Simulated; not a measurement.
In doubt: masses and optical values from hybrid runs of this build are listed as unsure (in some of the runs), which bears on the screening that GW takes from such a start.

System: Cs2SnI6 (Fm-3m).

```
Cs Sn I
1.0
     0.00000    5.81380    5.81380
     5.81380    0.00000    5.81380
     5.81380    5.81380    0.00000
Cs Sn I
2 1 6
Direct
  0.25000 0.25000 0.25000
  0.75000 0.75000 0.75000
  0.00000 0.00000 0.00000
  0.75464 0.24536 0.24536
  0.24536 0.75464 0.24536
  0.24536 0.75464 0.75464
  0.75464 0.24536 0.75464
  0.24536 0.24536 0.75464
  0.75464 0.75464 0.24536
```

The cell and positions come from the Crystallography Open Database and are kept as given unless a step says otherwise. Spin-orbit coupling is left out unless a run names it. PAW set soft_2, made with PBE.

Gaps computed with an electronic-structure code without a self-energy: HSE06 0.92 eV, PBE0 1.61 eV and LDA 0.00 eV.

What gap should G0W0 on HSE06 give (2×2×2 mesh, 1029 empty bands, screening to 110 eV, default PAW files)?

About 1.78 eV: on its mesh the run moves the gap from 0.92 eV by +0.86 eV. Among the scalar-relativistic levels given, PBE0 is nearest (−0.17 eV). Bands and cutoff are finite, so the gap is not at the basis limit. The miss can reach some tenths of an eV and take either sign; the mesh is an error of its own. The 2×2×2 mesh is coarse for this cell (its supercell is 16 Å along the shortest edge). The RPA ε∞ on it, from the HSE06 start, is 4.55; such meshes misread the long-range screening, most where the gap is narrow. The many-body steps are scalar-relativistic: spin-orbit coupling is not in them.

Wall times in the study that this comes from, which may hold more runs than are used here (Cs2SnI6, 9 atoms, cutoff 420 eV), all on 1 × NVIDIA H100 80GB HBM3 (shared by up to 3 runs) with 3 threads of AMD EPYC 7R13 (Zen 3), shared host:

| run | level | k-mesh | empty bands | screening cutoff | frequencies | wall time |
| --- | --- | --- | --- | --- | --- | --- |
| SCF and bands | HSE06 | 2×2×2 | – | – | – | 17 s |
| G0W0 | HSE06 | 2×2×2 | 1029 | 110 eV | contour deformation | 93 s |
| SCF and bands | PBE0 | 2×2×2 | – | – | – | 16 s |
| SCF and bands | LDA | 4×4×4 | – | – | – | 2.1 s |

[Paths, hosts, dates, memory and timing lines, banners, echoed tables and standing remarks are left out of the program output.]

[Logs are printed without paths, hosts, clocks, repeated set-up lines and the standing remarks that a program may print on its own settings, such as how far it seeks lower states.]

[Runs of the session that timed out or met a known fault of the program may be left out.]

[Cells called generated may have been cut or substituted from an entry of the Crystallography Open Database or the Materials Project.]

[Hosts, paths, dates, database ids (printed as entryN), source tags and the programs' standing remarks are cut or masked in the printed files.]
